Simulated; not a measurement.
## InAgTe2 (I-42d): spin-orbit coupling beyond the local functionals

Wanted: gaps of InAgTe2 (I-42d) with and without spin-orbit coupling, with cost.

Main program and level: unnamed code; density functionals with and without spin-orbit coupling, plane waves, PAW.

## 1. Starting point

The structure is tetragonal, space group I-42d (No. 122). The conventional cell has a = 6.467 Å, b = 6.467 Å, c = 12.633 Å, α = 90.00°, β = 90.00°, γ = 90.00°. In has 4 Te at 2.80 Å nearest. Ag has 4 Te at 2.75 Å nearest. Te has 2 Ag at 2.75 Å and 2 In at 2.80 Å nearest. Farther neighbours and most contacts between anions are not listed.

Geometry: measured cell, ions relaxed with PBE. The runs that relaxed it are not among those shown. Spin-orbit coupling is left out unless a step names it. The default PAW set here is soft_2. Its files were made with PBE.

## 2. HSE06, 4×4×4 mesh

This step: DFT, HSE06, plane waves, PAW.

input.yaml

```yaml
crystal:
  lattice:
    - [-3.2336, 3.2336, 6.31655]
    - [3.2336, -3.2336, 6.31655]
    - [3.2336, 3.2336, -6.31655]
  atoms:
    - { symbol: In, position: [0.5, 0.5, 0.0] }
    - { symbol: In, position: [0.25, 0.75, 0.5] }
    - { symbol: Ag, position: [0.0, 0.0, 0.0] }
    - { symbol: Ag, position: [0.75, 0.25, 0.5] }
    - { symbol: Te, position: [0.375, 0.3681084196, 0.4931084196] }
    - { symbol: Te, position: [0.6318915804, 0.125, 1.0068915804] }
    - { symbol: Te, position: [0.875, 0.8818915804, 0.5068915804] }
    - { symbol: Te, position: [0.1181084196, 0.625, -0.0068915804] }
kpoints:
  mp_grid: { grid: [4, 4, 4] }
  band_path:
    path:
      - [0.0, 0.0, 0.0]
      - [0.0, 0.0, 0.5]
      - [0.25, 0.25, 0.25]
      - [0.0, 0.5, 0.0]
      - [0.5, 0.5, -0.5]
      - [0.31551681, 0.68448319, -0.31551681]
      - [-0.31551681, 0.31551681, 0.31551681]
      - [-0.13103361, 0.13103361, 0.5]
    npoints: 1
hamiltonian:
  xc: hse06
scf:
  occupations: { method: fixed }
  n_extra_bands: 6
output:
  eigenvalues: true
```

Run with:

```sh
dft run input.yaml --threads 24 --pin off --max-ram 82944MiB --backend cuda --events-out ev --progress --plain --runs-dir out --devices 1 --max-vram 78GiB
```

Numbers of over 12 decimals in the logs are rounded to 6 here.

The log of the run:

```text
scf.n_extra_bands = 6 over 64 filled bands (N_el = 128.0): the run solves 70 bands
GPUs: using 1 of 1 available (devices: 1).
Engine: dft, aarch64-unknown-linux-gnu
Pseudopotentials: kind: paw
Pseudopotential: In, paw, valence charge 13, recommended cutoff 420 eV (normal), In.paw
Pseudopotential: Ag, paw, valence charge 19, recommended cutoff 420 eV (normal), Ag.paw
Pseudopotential: Te, paw, valence charge 16, recommended cutoff 420 eV (normal), Te.paw
Functional definition: HSE06
  parameter a = 0.25
  parameter omega = 0.11/bohr
  exchange = pbe_x - a*pbe_x_sr(omega) + a*exact_x_sr(omega)
  correlation = pbe_c
davidson cushion auto → on  (no smearing: the cushion is to keep the highest requested band from converging to the state above it; pin scf.eigensolver.cushion to override)
[...]
Crystal: 8 atoms, lattice volume = 264.188 Å³
Basis set: ecut = 420 eV, 5149 PW (Γ)
Bands: 70, of which v1, the nominal top of the filled ones, is band 64 counted from 1 (63 counted from 0)
Symmetry: 8 space group operations
Space group: I-42d (ITA 122), of the structure as read, at distance tolerance 6.4e-5 Å
k-points: 13 of 64 (time reversal used)
Non-local potential: In, projectors of the file, l = 0: 2, l = 1: 2, l = 2: 2, l = 3: 2
Non-local potential: Ag, projectors of the file, l = 0: 3, l = 1: 2, l = 2: 2, l = 3: 1
Non-local potential: Te, projectors of the file, l = 0: 2, l = 1: 2, l = 2: 2, l = 3: 2
PAW form: soft (Blöchl's): semilocal exchange-correlation on the pseudo side does not see the compensation charge
PAW frozen core: In, regenerated for the run's functional, and the local potential with it (the file was generated under x = pbe(κ = 0.804, μ = 0.219515), c = pbe(β = 0.066725))
PAW frozen core: Ag, regenerated for the run's functional, and the local potential with it (the file was generated under x = pbe(κ = 0.804, μ = 0.219515), c = pbe(β = 0.066725))
PAW frozen core: Te, regenerated for the run's functional, and the local potential with it (the file was generated under x = pbe(κ = 0.804, μ = 0.219515), c = pbe(β = 0.066725))
PAW one-centre angular grid: In, 590 points (default); XC on 64 Gauss nodes
PAW one-centre angular grid: Ag, 590 points (default); XC on 96 Gauss nodes
PAW one-centre angular grid: Te, 590 points (default); XC on 64 Gauss nodes
Initial density: superposition of atomic densities (neutral atoms: chi_scale 0, normalization atom), corrected by the library's trained network
Initial wavefunctions: pseudopotential atomic-orbital guess
[...]
Functional: x = pbe(κ = 0.804, μ = 0.219515), c = pbe(β = 0.066725), warm-up for x = pbe(κ = 0.804, μ = 0.219515) + 0.25 (exact − pbe) at short range (hse, ω = 0.207870 Å⁻¹), c = pbe(β = 0.066725); HSE06 as pw.x's `hse` composes it (authors' and Libxc's form: `xc: wpbeh`)
[...]
Frozen-core exchange: fock
SCF iter   1: F=—  HF=-54331.622781 eV  |F-HF|=—  |Δ(HF+E_count)|=         —  Δρ=4.71e-5  dr2=6.26e-6  ethr=1.07e-6  ⟨swp⟩=3.5  Hψ=2046  notcnv=0
[...]
SCF iter   2: F=—  HF=-54331.622781 eV  |F-HF|=—  |Δ(HF+E_count)|=   7.34e-8  Δρ=1.87e-5  dr2=8.72e-7  ethr=4.61e-9  ⟨swp⟩=4.7  Hψ=3083  notcnv=0
SCF iter   3: F=—  HF=-54331.622783 eV  |F-HF|=—  |Δ(HF+E_count)|=   1.66e-6  Δρ=9.56e-6  dr2=2.13e-7  ethr=4.70e-10  ⟨swp⟩=6.2  Hψ=2679  notcnv=0  defer=13
iter 4 solved again at ethr=5.09e-12 eV; its pass at ethr=1.45e-10 eV (dr2=6.52e-9 eV) is discarded
SCF iter   4: F=-54331.622783 eV  HF=-54331.622783 eV  |F-HF|=3.06e-9  |Δ(HF+E_count)|=   5.66e-8  Δρ=2.22e-6  dr2=1.15e-8  ethr=5.09e-12  ⟨swp⟩=3.1  Hψ=4675  notcnv=0
eigensolver tolerance schedule: the retry pair's looser diagonalisation over-reported the residual by 0.11 of it (diagonalisation noise at 0.11 of the residual, at the tolerance the schedule requests for it); recorded, not acted on — ethr = c·dr2/N_el stays at c = 1.0e-1
SCF 3 converged in 4 iterations: F = -54331.622783 eV  dr2 = 1.15e-8
[...]
hybrid outer 2: dexx = +2.623e-6 eV, tail = 8.24e-8 eV, Δε = 1.95e-3 eV (about 6.16e-5 eV left of the loop's levels)
[...]
NSCF: frozen V_eff on 8 k-points
hybrid SCF converged: 2 outer / 11 inner (+6 warm-up), last move |dexx| = 2.62e-6 eV, tail = 8.24e-8 eV
Stability not checked: this state was not tested for a lower state beside it, because the functional holds exact exchange (a hybrid, or Hartree-Fock), whose exchange loop this test does not read (fock_operator; see scf.lower_state_search)
Free energy (F): -54331.622783 eV
Frozen-core exchange: fock
Harris-Foulkes:  -54331.622783 eV  (|F-HF|=3.06e-9)
Internal energy: -54331.622783 eV  (E = F + TS)
E sigma→0 (E₀):  -54331.622783 eV
Fermi energy:    7.308200 eV
--- Per-component energies (eV) ---
  E_band       = -2293.240911
  E_kinetic    = 2266.532333
  E_local      = -15535.571577  (includes V_loc(G=0)·N_el)
  E_nonlocal   = -345.356374
  E_hartree    = 7831.344848
  E_xc         = -1035.954845
  E_vxc        = -863.638288  (∫ρ·V_xc dr)
  E_exx        = -405.937955  (= α·E_x^exact, valence–valence)
  E_paw        = -34660.715762  (= ΣΔE_a)
  E_vpaw       = -2666.029327  (= ΣTr[D̂ρ^β])
  E_aug_tail   = -0.000129  (compensation charges beyond the density's cutoff)
  E_ewald      = -12445.105251
  E_core_change = -0.858071  (= ΣΔE_core)
  E_smearing   = -0.000000  (= −TS)
  E_closure    = 0.000000  (closes the sum)
  Σ components = -54331.622783   (vs F -54331.622783, Δ=-7.28e-12)
--- Band table (eV; the first three rows and the last of 13) ---
  k-point 0: bands = [... 60 lower, 5.0814]
  k-point 1: bands = [... 60 lower, 5.6260]
  k-point 2: bands = [... 60 lower, 6.2485]
  k-point 12: bands = ["-88.5923", "-88.5923", "-50.7863", "-50.7863", "-50.7726", "-50.7726", "-50.7725", "-50.7725", "-31.6414", "-31.6414", "-31.6409", "-31.6409", "-31.6382", "-31.6382", "-31.6381", "-31.6381", "-31.5661", "-31.5661", "-31.5658", "-31.5658", "-31.5397", "-31.5397", "-31.5391", "-31.5391", "-31.5233", "-31.5233", "-31.5230", "-31.5230", "-9.3392", "-9.3392", "-9.3081", "-9.3081", "-9.2523", "-9.25 [...]
```

Run time: 13 s. Hardware: 1 × NVIDIA GB200 (shared by 2 runs) with 24 threads of Arm Neoverse V2, shared host; peak memory 2.1 GiB.

Numbers from this step:

```
gap                     : 0.9762 eV
valence top at          : Γ
conduction bottom at    : Γ
least direct gap        : 0.9762 eV
exact-exchange fraction : 0.25
```

The gap is direct, at Γ.

## 3. HSE06+SOC, 4×4×4 mesh

Spin-orbit coupling can split or shift the edges; a non-collinear run measures by how much.

This step: DFT, HSE06 with spin-orbit coupling, plane waves, PAW.

input.yaml: that of step 2 with these lines changed.

```diff
@@ -30,4 +30,7 @@
 scf:
-  occupations: { method: fixed }
-  n_extra_bands: 6
+  occupations: { method: fermi_dirac, width: 0.02 }
+  n_extra_bands: 12
+magnetization:
+  noncollinear: true
+  spin_orbit: true
 output:
```

The log of the run:

```text
[...]
GPUs: using 1 of 1 available (devices: 1).
[...]
non-collinear run that drives no moment, with spin-orbit: no starting moment large enough to seed its density (crystal.atoms[].spin), no starting occupations that ask for one, no magnetisation constraint and no magnetic field, so the semilocal B_xc is pinned to zero
[...]
Crystal: 8 atoms, lattice volume = 264.188 Å³
Basis set: ecut = 420 eV, 5149 PW (Γ)
Bands: 140, of which v1, the nominal top of the filled ones, is band 128 counted from 1 (127 counted from 0)
Symmetry: 8 space group operations + 8 with time reversal
[...]
k-points: 13 of 64 (time reversal used)
Projection manifold: j_resolved (fully-relativistic pseudo-atomic orbitals)
[...]
SCF iter   1: F=—  HF=-54318.144502 eV  |F-HF|=—  |Δ(HF+E_count)|=         —  Δρ=2.32e-2  dr2=1.34e0  dr2_m=0.00e0 (ungated)  ethr=1.00e-1  |M|=0.00e0 ∫|m|=0.00e0 μB  |m|>n=0.0e0 m-floor=0.0e0 τ_xc=0.0e0  β_m=0.30  ⟨swp⟩=4.2  Hψ=5986  notcnv=0
[...]
SCF iter   2: F=—  HF=-54318.251968 eV  |F-HF|=—  |Δ(HF+E_count)|=   1.07e-1  Δρ=1.35e-2  dr2=3.69e-1  dr2_m=0.00e0 (ungated)  ethr=1.04e-3  |M|=0.00e0 ∫|m|=0.00e0 μB  |m|>n=0.0e0 m-floor=0.0e0 τ_xc=0.0e0  β_m=0.39  ⟨swp⟩=7.4  Hψ=5329  notcnv=0  defer=15
[...]
spin=Noncollinear: Kerker preconditioning applied to the charge; magnetization (m_x, m_y, m_z) channels mix plain (no charge-response kernel on spin).
[...]
SCF 1 converged in 13 iterations: F = -54318.217640 eV  dr2 = 2.64e-10
[...]
hybrid outer 1: dexx = +4.305e-2 eV, tail = 3.53e-4 eV
[...]
SCF 3 converged in 4 iterations: F = -54317.432101 eV  dr2 = 6.41e-8
[...]
```

The job ended after 74 s (1 × NVIDIA GB200 (shared by 2 runs) with 24 threads; peak memory 6 GiB; 18 min of CPU time).

Numbers from this step:

| Quantity | Value |
| --- | --- |
| gap | 0.7417 eV |
| valence top at | Γ |
| conduction bottom at | Γ |
| least direct gap | 0.7417 eV |
| exact-exchange fraction | 0.25 |

The gap stands −0.23 eV against HSE06.

## 4. Together

Times are wall times on 1 × NVIDIA GB200 (shared by 2 runs) with 24 threads of Arm Neoverse V2, shared host, good to a factor of about two.

| level | gap (eV) | with coupling (eV) | change (eV) | time | with coupling |
| --- | --- | --- | --- | --- | --- |
| HSE06 | 0.98 | 0.74 | −0.23 | 13 s | 74 s |

## 5. Outcome

```
HSE06     : 0.98 eV
HSE06+SOC : 0.74 eV
```

What this shows: Spin-orbit coupling changes the gap by −0.23 eV and the least direct gap by −0.23 eV.

[Paths, hosts, dates, memory and timing lines, banners, echoed tables and standing remarks are left out of the program output.]

[Logs are printed without paths, hosts, clocks, repeated set-up lines and the standing remarks that a program may print on its own settings, such as how far it seeks lower states.]

[Runs of the session that timed out or met a known fault of the program may be left out.]

[Cells called generated may have been cut or substituted from an entry of the Crystallography Open Database or the Materials Project.]

[Hosts, paths, dates, database ids (printed as entryN), source tags and the programs' standing remarks are cut or masked in the printed files.]
